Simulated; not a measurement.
# Charge state +2 of C_i (6-fold void) in C (Fd-3m)

Aim: the structure, spin and electronic states of C_i (6-fold void) in C (Fd-3m) with charge +2. The model is a cell of 128 host atoms with 1 C put in.

Calculated with an electronic-structure code; plane-wave PAW DFT, PBEsol; relaxation and single points of a defect supercell at fixed charge in a uniform background.

## Step 1: Starting point

The cell holds 129 atoms: 129 C. Its edges and angles: a = 10.052 Å, b = 10.052 Å, c = 10.052 Å, α = 60.0°, β = 60.0°, γ = 60.0°. It derives from C (space group Fd-3m). Nearest the centre at fractional (0.531, 0.156, 0.656): C129 at 0.00 Å, C78 at 1.47 Å, C72 at 1.47 Å, C70 at 1.47 Å, C79 at 1.47 Å, C77 at 1.47 Å, C71 at 1.47 Å, C48 at 2.31 Å. The cell carries charge +2.

The host's dielectric constants go in as inputs: 5.87 for the electrons alone, 5.87 with the ions, from a response run on this crystal (DFPT, PBEsol) at that run's own cell.

The cell's shortest repeat is 10.1 Å.

## Step 2: Relaxation, PBEsol

Each atom starts 0.05 Å or so off its site in a random direction: a symmetric start keeps its symmetry, and would miss off-centre moves and Jahn–Teller distortions. Forces are taken at one point at (¼, ¼, ¼). The cell holds 2 electrons fewer than the neutral one, with a uniform background that keeps it neutral on the whole.

The input, qp2.relax/input.yaml:

```yaml
crystal:
  lattice:
    - [0.0, 1.7769015, 1.7769015]
    - [1.7769015, 0.0, 1.7769015]
    - [1.7769015, 1.7769015, 0.0]
  atoms:
    - { symbol: C, position: [0.0, 0.0, 0.0] }
    - { symbol: C, position: [0.25, 0.25, 0.25] }
  supercell: [4, 4, 4]
  defects:
    - { interstitial: { symbol: C, position: [0.53125, 0.15625, 0.65625] } }
total_charge: 2
basis:
  ecutwfc: 420
  xc_grid: 2
hamiltonian:
  xc: pbesol
kpoints:
  mp_grid: { grid: [1, 1, 1], shift: [0.25, 0.25, 0.25] }
scf:
  occupations: { method: fixed }
  max_iter: 60
output:
  forces: true
  charged_corrections: { epsilon: 5.87, static_epsilon: 5.87 }
relax:
  f_tol: 0.02
  max_steps: 80
  random_displacement: { amplitude: 0.05, seed: 7008 }
checkpoint:
  write: "../qp2.relax.run"
  compress: false
  write_wavefunctions: true
  write_every: 100000
```

Started as:

```console
> dft run input.yaml --threads 8 --pin off --max-ram 22609MiB --backend cpu --events-out ev --progress --plain --runs-dir out
```

Numbers of over 12 decimals in the logs are rounded to 6 here.

The log of the run:

```text
[... repeated set-up lines and file paths are left out, and long positions are rounded to six places ...]
Engine: dft, aarch64-unknown-linux-gnu
Pseudopotentials: kind: paw
Pseudopotential: C, paw, valence charge 4, recommended cutoff 420 eV (normal), C.paw
Functional definition: PBEsol
  exchange = pbesol_x
  correlation = pbesol_c
Crystal: 129 atoms, lattice volume = 718.125 Å³
Basis set: ecut = 420 eV, 14163 PW (Γ), exchange–correlation on 144×144×144 points (8 copies of the dense FFT grid, shifted against one another)
Bands: 386, of which v1, the nominal top of the filled ones, is band 257 counted from 1 (256 counted from 0)
Symmetry: 1 space group operations
k-points: 1
Non-local potential: C, projectors of the file, l = 0: 2, l = 1: 2, l = 2: 1
PAW form: soft (Blöchl's): semilocal exchange-correlation on the pseudo side does not see the compensation charge
PAW frozen core: C, regenerated for the run's functional, and the local potential with it (the file was generated under x = pbe(κ = 0.804, μ = 0.219515), c = pbe(β = 0.066725))
PAW one-centre angular grid: C, 110 points (default); XC on 64 Gauss nodes
Initial density: superposition of atomic densities (neutral atoms scaled as one to the charged cell's electrons: chi_scale 0, normalization atom), corrected by the library's trained network
Initial wavefunctions: pseudopotential atomic-orbital guess
Functional: x = pbesol(κ = 0.804, μ = 0.123457), c = pbesol(β = 0.046)
SCF iter   1: F=—  HF=-31820.763441 eV  |F-HF|=—  |Δ(HF+E_count)|=         —  Δρ=1.11e-2  dr2=9.49e-1  ethr=1.77e-3  ⟨swp⟩=5.0  Hψ=1307  notcnv=0  defer=126
preconditioner: auto → Resta (q_TF=auto, 2.580 Å⁻¹)  ε∞=4.4  [insulator: Δε(μ)=2.113 eV  Ē_g=17.060 eV  n_scr=180 (ndim 8)  ℏωp=31.4 eV  f_vac=0.000  ε∞_Penn≈4.4]
SCF iter   2: F=—  HF=-31820.526429 eV  |F-HF|=—  |Δ(HF+E_count)|=   2.37e-1  Δρ=5.53e-3  dr2=1.78e-1  ethr=1.85e-4  ⟨swp⟩=3.0  Hψ=655  notcnv=0  defer=127
SCF iter   3: F=—  HF=-31820.469624 eV  |F-HF|=—  |Δ(HF+E_count)|=   5.68e-2  Δρ=1.26e-3  dr2=6.95e-3  ethr=3.47e-5  ⟨swp⟩=3.0  Hψ=522  notcnv=0  defer=127
SCF iter   4: F=—  HF=-31820.466985 eV  |F-HF|=—  |Δ(HF+E_count)|=   2.64e-3  Δρ=1.97e-4  dr2=2.64e-4  ethr=1.35e-6  ⟨swp⟩=2.0  Hψ=645  notcnv=0  defer=127
SCF iter   5: F=—  HF=-31820.466974 eV  |F-HF|=—  |Δ(HF+E_count)|=   1.09e-5  Δρ=6.76e-5  dr2=1.99e-5  ethr=5.14e-8  ⟨swp⟩=2.0  Hψ=455  notcnv=0  defer=127
SCF iter   6: F=-31820.466979 eV  HF=-31820.466980 eV  |F-HF|=5.01e-7  |Δ(HF+E_count)|=   5.69e-6  Δρ=1.42e-5  dr2=1.13e-6  ethr=1.95e-9  ⟨swp⟩=3.0  Hψ=904  notcnv=0
SCF 1 converged in 6 iterations: F = -31820.466979 eV  dr2 = 1.13e-6
  greatest PAW one-centre occupation: 0.702 electrons in one spin orbital (limit 2), on the C atom at site 128 (counted from 0), in its partial waves of l = 1
relax step   1: F+E_penalty+E_count = -31820.46697936 eV  Δ(F+E_penalty+E_count) = +0.000e0 eV  max|allowed force component| = 8.222e0 eV/Å  Δτ_max = 0.0000 Å  (6 SCF iters, dr2 threshold 1.00e-5 eV, accepted)
[... the SCF cycles and remarks between the steps are left out from here to the last step ...]
relax step   2: F+E_penalty+E_count = -31828.32077773 eV  Δ(F+E_penalty+E_count) = -7.854e0 eV  max|allowed force component| = 4.309e0 eV/Å  Δτ_max = 0.0856 Å  (5 SCF iters, dr2 threshold 1.00e-4 eV, accepted)
relax step   3: F+E_penalty+E_count = -31830.18680920 eV  Δ(F+E_penalty+E_count) = -1.866e0 eV  max|allowed force component| = 6.755e-1 eV/Å  Δτ_max = 0.0844 Å  (5 SCF iters, dr2 threshold 1.00e-4 eV, accepted)
relax step   4: F+E_penalty+E_count = -31830.21743054 eV  Δ(F+E_penalty+E_count) = -3.062e-2 eV  max|allowed force component| = 9.843e-2 eV/Å  Δτ_max = 0.0132 Å  (4 SCF iters, dr2 threshold 2.85e-5 eV, accepted)
relax step   5: F+E_penalty+E_count = -31830.20933120 eV  Δ(F+E_penalty+E_count) = +8.099e-3 eV  max|allowed force component| = 4.552e-1 eV/Å  Δτ_max = 0.0392 Å  (5 SCF iters, dr2 threshold 6.05e-7 eV, rejected (line search))
relax step   6: F+E_penalty+E_count = -31830.22109252 eV  Δ(F+E_penalty+E_count) = -3.662e-3 eV  max|allowed force component| = 1.737e-1 eV/Å  Δτ_max = 0.0185 Å  (6 SCF iters, accepted)
relax step   7: F+E_penalty+E_count = -31830.22295017 eV  Δ(F+E_penalty+E_count) = -1.858e-3 eV  max|allowed force component| = 2.774e-1 eV/Å  Δτ_max = 0.0135 Å  (4 SCF iters, dr2 threshold 1.89e-6 eV, accepted)
relax step   8: F+E_penalty+E_count = -31830.28994502 eV  Δ(F+E_penalty+E_count) = -6.699e-2 eV  max|allowed force component| = 1.635e0 eV/Å  Δτ_max = 0.1482 Å  (5 SCF iters, dr2 threshold 7.69e-5 eV, accepted)
relax step   9: F+E_penalty+E_count = -31830.58162812 eV  Δ(F+E_penalty+E_count) = -2.917e-1 eV  max|allowed force component| = 3.525e0 eV/Å  Δτ_max = 0.1951 Å  (5 SCF iters, dr2 threshold 1.00e-4 eV, accepted)
relax step  10: F+E_penalty+E_count = -31830.92009502 eV  Δ(F+E_penalty+E_count) = -3.385e-1 eV  max|allowed force component| = 3.446e0 eV/Å  Δτ_max = 0.1948 Å  (5 SCF iters, dr2 threshold 1.00e-4 eV, accepted)
relax step  11: F+E_penalty+E_count = -31831.88924892 eV  Δ(F+E_penalty+E_count) = -9.692e-1 eV  max|allowed force component| = 5.921e0 eV/Å  Δτ_max = 0.2000 Å  (6 SCF iters, dr2 threshold 1.00e-4 eV, accepted)
relax step  12: F+E_penalty+E_count = -31832.60806807 eV  Δ(F+E_penalty+E_count) = -7.188e-1 eV  max|allowed force component| = 2.787e0 eV/Å  Δτ_max = 0.2000 Å  (6 SCF iters, dr2 threshold 1.00e-4 eV, accepted)
relax step  13: F+E_penalty+E_count = -31833.10451438 eV  Δ(F+E_penalty+E_count) = -4.964e-1 eV  max|allowed force component| = 8.080e-1 eV/Å  Δτ_max = 0.1534 Å  (6 SCF iters, dr2 threshold 1.00e-4 eV, accepted)
relax step  14: F+E_penalty+E_count = -31833.17227399 eV  Δ(F+E_penalty+E_count) = -6.776e-2 eV  max|allowed force component| = 3.898e-1 eV/Å  Δτ_max = 0.0366 Å  (5 SCF iters, dr2 threshold 5.49e-5 eV, accepted)
relax step  15: F+E_penalty+E_count = -31833.17879227 eV  Δ(F+E_penalty+E_count) = -6.518e-3 eV  max|allowed force component| = 1.936e-1 eV/Å  Δτ_max = 0.0262 Å  (4 SCF iters, dr2 threshold 1.28e-5 eV, accepted)
relax step  16: F+E_penalty+E_count = -31833.18035111 eV  Δ(F+E_penalty+E_count) = -1.559e-3 eV  max|allowed force component| = 1.824e-1 eV/Å  Δτ_max = 0.0150 Å  (4 SCF iters, dr2 threshold 8.72e-6 eV, accepted)
relax step  17: F+E_penalty+E_count = -31833.18448588 eV  Δ(F+E_penalty+E_count) = -4.135e-3 eV  max|allowed force component| = 4.093e-2 eV/Å  Δτ_max = 0.0073 Å  (4 SCF iters, dr2 threshold 8.20e-6 eV, accepted)
relax step  18: F+E_penalty+E_count = -31833.18451805 eV  Δ(F+E_penalty+E_count) = -3.217e-5 eV  max|allowed force component| = 2.733e-2 eV/Å  Δτ_max = 0.0010 Å  (5 SCF iters, accepted)
SCF iter   1: F=—  HF=-31833.185334 eV  |F-HF|=—  |Δ(HF+E_count)|=         —  Δρ=4.11e-5  dr2=9.01e-6  ethr=1.97e-8  ⟨swp⟩=4.0  Hψ=727  notcnv=0  defer=122
SCF iter   2: F=—  HF=-31833.184536 eV  |F-HF|=—  |Δ(HF+E_count)|=   7.98e-4  Δρ=1.94e-5  dr2=1.53e-6  ethr=1.75e-9  ⟨swp⟩=2.0  Hψ=550  notcnv=0  defer=120
SCF iter   3: F=—  HF=-31833.184535 eV  |F-HF|=—  |Δ(HF+E_count)|=   3.66e-7  Δρ=5.85e-6  dr2=4.40e-7  ethr=2.97e-10  ⟨swp⟩=2.0  Hψ=523  notcnv=0  defer=120
SCF iter   4: F=-31833.184535 eV  HF=-31833.184535 eV  |F-HF|=1.13e-8  |Δ(HF+E_count)|=   6.02e-8  Δρ=1.85e-6  dr2=2.02e-8  ethr=1.95e-11  ⟨swp⟩=2.0  Hψ=1069  notcnv=0
SCF 19 converged in 4 iterations: F = -31833.184535 eV  dr2 = 2.02e-8
relax step  19: F+E_penalty+E_count = -31833.18453539 eV  Δ(F+E_penalty+E_count) = -1.734e-5 eV  max|allowed force component| = 4.361e-3 eV/Å  Δτ_max = 0.0004 Å  (4 SCF iters, accepted)
NSCF: frozen V_eff on 1 k-points
the band table was solved once a step of the walk had ended and its energy, with any forces and stress, was formed, with the checks that follow a solve (1824 applications of the Hamiltonian). They found nothing against the state; [...]
SCF converged after 4 iterations
Free energy (F): -31833.184535 eV
Harris-Foulkes:  -31833.184535 eV  (|F-HF|=1.13e-8)
Internal energy: -31833.184535 eV  (E = F + TS)
E sigma→0 (E₀):  -31833.184535 eV
Fermi energy:    13.414355 eV
--- Per-component energies (eV) ---
  E_band       = 2307.033270
  E_kinetic    = 11913.381187
  E_local      = -7814.806366  (includes V_loc(G=0)·N_el)
  E_nonlocal   = 3452.543773
  E_hartree    = 1700.412110
  E_xc         = -6233.891384
  E_vxc        = -7762.048690  (∫ρ·V_xc dr)
  E_paw        = -12304.344726  (= ΣΔE_a)
  E_vpaw       = -882.861719  (= ΣTr[D̂ρ^β])
  E_aug_tail   = 0.001117  (compensation charges beyond the density's cutoff)
  E_ewald      = -22549.202211
  E_core_change = 2.721965  (= ΣΔE_core)
  E_smearing   = -0.000000  (= −TS)
  E_closure    = -0.000000  (closes the sum)
  E_deformation_potential = 43.944979  (in the stress; not in F)
  Σ components = -31833.184535   (vs F -31833.184535, Δ=0.00e0)
--- Forces (eV/Å), atoms counted from 1 ---
  atom   1  C     -0.00016410    -0.00013278    -0.00010192
  atom   2  C      0.00001902     0.00018981    -0.00001364
  [... 67 atoms left out ...]
  atom  70  C     -0.00368311    -0.00231784     0.00006401
  atom  71  C      0.00181640    -0.00136777     0.00132559
  atom  72  C     -0.00010555     0.00025093    -0.00007311
  [... 4 atoms left out ...]
  atom  77  C     -0.00240137    -0.00009671    -0.00113470
  atom  78  C      0.00120205     0.00063356     0.00153608
  atom  79  C      0.00013166    -0.00002840     0.00001096
  [... 22 atoms left out ...]
  atom 102  C     -0.00022323     0.00060728    -0.00013943
  atom 103  C     -0.00012599    -0.00009349    -0.00006636
  [... 5 atoms left out ...]
  atom 109  C      0.00075283    -0.00002240    -0.00019589
  [... 19 atoms left out ...]
  atom 129  C      0.00436116     0.00327297     0.00011052
  max |Σ_I F_I| component: 3.04e-5 eV/Å
--- Charged-cell corrections in eV (Makov–Payne, q = +2.000 e, ε = 5.870) ---
  F (periodic)     = -31833.184535  (uncorrected; the corrections below are reported, never added to it)
  E_corr1          = +1.582401  (monopole, q²α_M/2εL)
  F Makov-Payne    = -31831.602134  (F + E_corr1; no measured alignment; for a localised charge, not one spread in a band: unchecked)
  no potential alignment in this run, which stands beside a crystal: run the host's input off dft write-host-input, and read the two finished runs by dft place-levels (neither reads a slab, a wire or a sheet, whose cell leaves a vacuum)
--- Band table (eV) ---
  k-point 0: bands = ["-8.5225", "-7.5189", "-6.9794", "-6.7440", [... 378 left out ...] "24.4778", "24.5526", "24.5545", "24.5872"]
--- Relaxed structure (19 steps of the walk, 18 accepted, 0 SCFs on fresh bases) ---
  F+E_penalty+E_count = -31833.18453539 eV   max|allowed force component| = 4.361e-3 eV/Å
  atoms:
    - { symbol: C, position: [0.000670, -0.000835, 0.000754] }
    - { symbol: C, position: [0.062928, 0.062002, 0.063011] }
    [... 67 atoms left out ...]
    - { symbol: C, position: [0.576352, 0.040403, 0.576456] }
    - { symbol: C, position: [0.502737, -0.010431, 0.761704] }
    - { symbol: C, position: [0.565138, 0.057196, 0.819494] }
    [... 4 atoms left out ...]
    - { symbol: C, position: [0.455108, 0.294635, 0.455201] }
    - { symbol: C, position: [0.575192, 0.306249, 0.575269] }
    - { symbol: C, position: [0.502269, 0.244877, 0.761418] }
    [... 22 atoms left out ...]
    - { symbol: C, position: [0.819411, 0.057199, 0.565221] }
    - { symbol: C, position: [0.753219, -0.003732, 0.753302] }
    [... 5 atoms left out ...]
    - { symbol: C, position: [0.761344, 0.244879, 0.502347] }
    [... 19 atoms left out ...]
    - { symbol: C, position: [0.546165, 0.202183, 0.546219] }
```

Run time: 2.3 min. Hardware: 8 threads of Arm Neoverse V2, shared host; peak memory 1.9 GiB; 16 min of CPU time.

Step by step:

```csv
step,energy less that of the first step (eV),largest force component (eV/Å)
1,0.0000,8.2221
2,-7.8538,4.3090
3,-9.7198,0.6755
4,-9.7505,0.0984
5,-9.7424,0.4552
6,-9.7541,0.1737
7,-9.7560,0.2774
8,-9.8230,1.6355
9,-10.1146,3.5247
10,-10.4531,3.4464
11,-11.4223,5.9212
12,-12.1411,2.7870
13,-12.6375,0.8080
14,-12.7053,0.3898
15,-12.7118,0.1936
16,-12.7134,0.1824
17,-12.7175,0.0409
18,-12.7175,0.0273
19,-12.7176,0.0044
```

Relaxation step 5 was tried and not accepted.

The atoms that moved most (Å, from the sites as typed, ahead of the random displacement, the mean shift of all atoms taken out):

```
atom      dx      dy      dz  length
C129  -0.449  -0.677   0.432   0.920
 C77   0.005  -0.638  -0.002   0.638
 C70  -0.052   0.197  -0.059   0.212
 C78   0.053   0.180   0.046   0.193
 C46   0.059  -0.171  -0.048   0.187
 C76  -0.041  -0.171   0.052   0.184
 C71   0.015   0.102  -0.055   0.117
C101  -0.048   0.102   0.008   0.113
```

The largest force component ends at 0.0044 eV/Å, within the tolerance of 0.02 eV/Å. The energy fell by 12.72 eV, counted from the randomly displaced start.

Neighbours of C129 at the end:

```csv
atom,distance (Å)
C77,1.294
C70,1.390
C78,1.400
C76,2.169
C46,2.169
C101,2.192
C71,2.193
C109,2.200
C79,2.201
```

Among the bonds that opened: C77–C78 1.54 to 2.16 Å; C77–C70 1.54 to 2.18 Å.

(Part 1 of 2 ends here.)

[Logs are printed without paths, hosts, clocks, repeated set-up lines and the standing remarks that a program may print on its own settings, such as how far it seeks lower states.]

[Hosts, paths, dates, database ids (printed as entryN), source tags and the programs' standing remarks are cut or masked in the printed files.]

[A defect's name tells the site on which it was built; relaxed atoms can leave that site.]

[For some hosts the program warned that the k-mesh of the response run may be too coarse for force constants and the static dielectric constant; such warnings are not shown here.]
